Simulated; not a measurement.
# Te2Mo (2H monolayer): spin-orbit coupling beyond the local functionals

How far does spin-orbit coupling move the gap of Te2Mo (2H monolayer)?

Main program and level: unnamed code; density functionals with and without spin-orbit coupling, plane waves, PAW.

**Experimental background.**

- Gap 1.352 ± 0.003 eV: free-particle direct gap at K; magneto-absorption of Rydberg excitons; 4 K; monolayer (exfoliated monolayer encapsulated in hBN; kappa assumed 4.4) (“Revealing exciton masses and dielectric properties of monolayer semiconductors with high magnetic fields”, 2019, pmc:6744484).

- Gap 1.175 eV: optical gap, A:1s exciton energy at zero field; optical transmission; 4 K; monolayer (exfoliated monolayer encapsulated in hBN) (“Revealing exciton masses and dielectric properties of monolayer semiconductors with high magnetic fields”, 2019, pmc:6744484).

- Gap 1.9 eV: quasiparticle gap from dI/dV spectrum; scanning tunneling spectroscopy; 9 K; monolayer (MBE-grown monolayer on HOPG, 1H domain) on HOPG (“Electronic Janus lattice and kagome-like bands in coloring-triangular MoTe2 monolayers”, 2023, pmc:10562484).

- Gap 1.1 eV: direct optical gap (A exciton) from PL; photoluminescence; 300 K; monolayer (exfoliated monolayer on 90 nm SiO2/Si) on SiO2/Si (“Direct versus indirect band gap emission and exciton-exciton annihilation in atomically thin molybdenum ditelluride (MoTe2)”, 2016, arxiv:1602.03071).

Report form: the programs' logs are mostly left out.

### Step 1. Starting point

The cell holds 3 atoms: 1 Mo and 2 Te. Cell: a = 3.555 Å, b = 3.555 Å, c = 31.534 Å, α = 90.0°, β = 90.0°, γ = 120.0°. Vacuum lies along c.

The structure was relaxed with PBE. The runs that relaxed it are not among those shown. Spin-orbit coupling is left out unless a step names it. The default PAW set here is soft_2. Its files were made with PBE. The Coulomb interaction is cut off across the vacuum.

### Step 2. HSE06, 6×6×1 mesh

This step: DFT, HSE06, plane waves, PAW.

File input.yaml:

```yaml
crystal:
  lattice:
    - [3.5550790444, 0.0, 0.0]
    - [-1.7775395222, 3.0787887649, 0.0]
    - [0.0, 0.0, 31.5341825584]
  atoms:
    - { symbol: Mo, position: [0.3333333333, 0.6666666667, 0.2854045759] }
    - { symbol: Te, position: [0.6666666667, 0.3333333333, 0.3427368186] }
    - { symbol: Te, position: [0.6666666667, 0.3333333333, 0.2280723333] }
  periodic: [true, true, false]
kpoints:
  mp_grid: { grid: [6, 6, 1] }
  band_path:
    path: [[0.0, 0.0, 0.0], [0.5, 0.0, 0.0], [0.3333333333, 0.3333333333, 0.0]]
    npoints: 1
hamiltonian:
  xc: hse06
scf:
  occupations: { method: fixed }
  n_extra_bands: 5
output:
  eigenvalues: true
```

Launch:

```
> dft run input.yaml --threads 2 --pin off --max-ram 92160MiB --backend cuda --events-out ev --progress --plain --runs-dir out --devices 1 --max-vram 13GiB  # rebuilt from the run's record
```

Run time: 29 s. Hardware: 1 × NVIDIA H100 80GB HBM3 (shared by 6 runs) with 2 threads of AMD EPYC 7R13 (Zen 3), shared host; peak memory 1.7 GiB; 26 s of CPU time.

This step gave:

```
gap                     : 1.493 eV
valence top at          : K
conduction bottom at    : K
least direct gap        : 1.493 eV
exact-exchange fraction : 0.25
```

The gap is direct, at (0.333, 0.333, 0.000).

### Step 3. HSE06+SOC, 6×6×1 mesh

The many-body steps leave out spin-orbit coupling, so its effect is taken from a two-component run, with twice the bands.

This step: DFT, HSE06 with spin-orbit coupling, plane waves, PAW.

input.yaml, as its differences from that of step 2:

```diff
@@ -19,3 +19,6 @@
   occupations: { method: fixed }
-  n_extra_bands: 5
+  n_extra_bands: 10
+magnetization:
+  noncollinear: true
+  spin_orbit: true
 output:
```

Run time: 64 s. Hardware: 1 × NVIDIA H100 80GB HBM3 (shared by 6 runs) with 2 threads; peak memory 2.4 GiB; 80 s of CPU time.

This step gave:

```
gap                     : 1.274 eV
valence top at          : K
conduction bottom at    : K
least direct gap        : 1.274 eV
exact-exchange fraction : 0.25
```

The gap stands −0.22 eV against HSE06.

### Step 4. Together

Times are wall times on 1 × NVIDIA H100 80GB HBM3 (shared by 6 runs) with 2 threads of AMD EPYC 7R13 (Zen 3), shared host, good to a factor of about two.

| level | gap (eV) | with coupling (eV) | change (eV) | time | with coupling |
| --- | --- | --- | --- | --- | --- |
| HSE06 | 1.49 | 1.27 | −0.22 | 29 s | 64 s |

### Step 5. What came out

```json
{
 "HSE06": "1.49 eV",
 "HSE06+SOC": "1.27 eV"
}
```

What this shows: Spin-orbit coupling changes the gap by −0.22 eV and the least direct gap by −0.22 eV. Against experiment, by HSE06+SOC: the direct gap of 1.27 eV lies −0.08 eV from the measured 1.352 ± 0.003 eV (electronic, 4 K, encapsulated, 2019); the direct gap of 1.27 eV lies +0.10 eV from the measured 1.175 eV (exciton, 4 K, encapsulated, 2019); the gap of 1.27 eV lies −0.63 eV from the measured 1.9 eV (electronic, 9 K, on HOPG, 2023); the direct gap of 1.27 eV lies +0.17 eV from the measured 1.1 eV (exciton, 300 K, on SiO2/Si, 2016). An exciton line or allowed optical edge lies below the quasiparticle gap by the binding energy; a forbidden edge can push the onset above it. The computed sheet is free-standing; a substrate or cover screens it further and lowers both gap and binding, while the exciton line moves little. The lattice is static and excitons are left out.

[Paths, hosts, dates, memory and timing lines, banners, echoed tables and standing remarks are left out of the program output.]

[Logs are printed without paths, hosts, clocks, repeated set-up lines and the standing remarks that a program may print on its own settings, such as how far it seeks lower states.]

[Runs of the session that timed out or met a known fault of the program may be left out.]

[Cells called generated may have been cut or substituted from an entry of the Crystallography Open Database or the Materials Project.]

[Hosts, paths, dates, database ids (printed as entryN), source tags and the programs' standing remarks are cut or masked in the printed files.]

[A measured exciton line marks the direct gap, and lies below it by the binding energy; an indirect gap isn't to be set against it.]
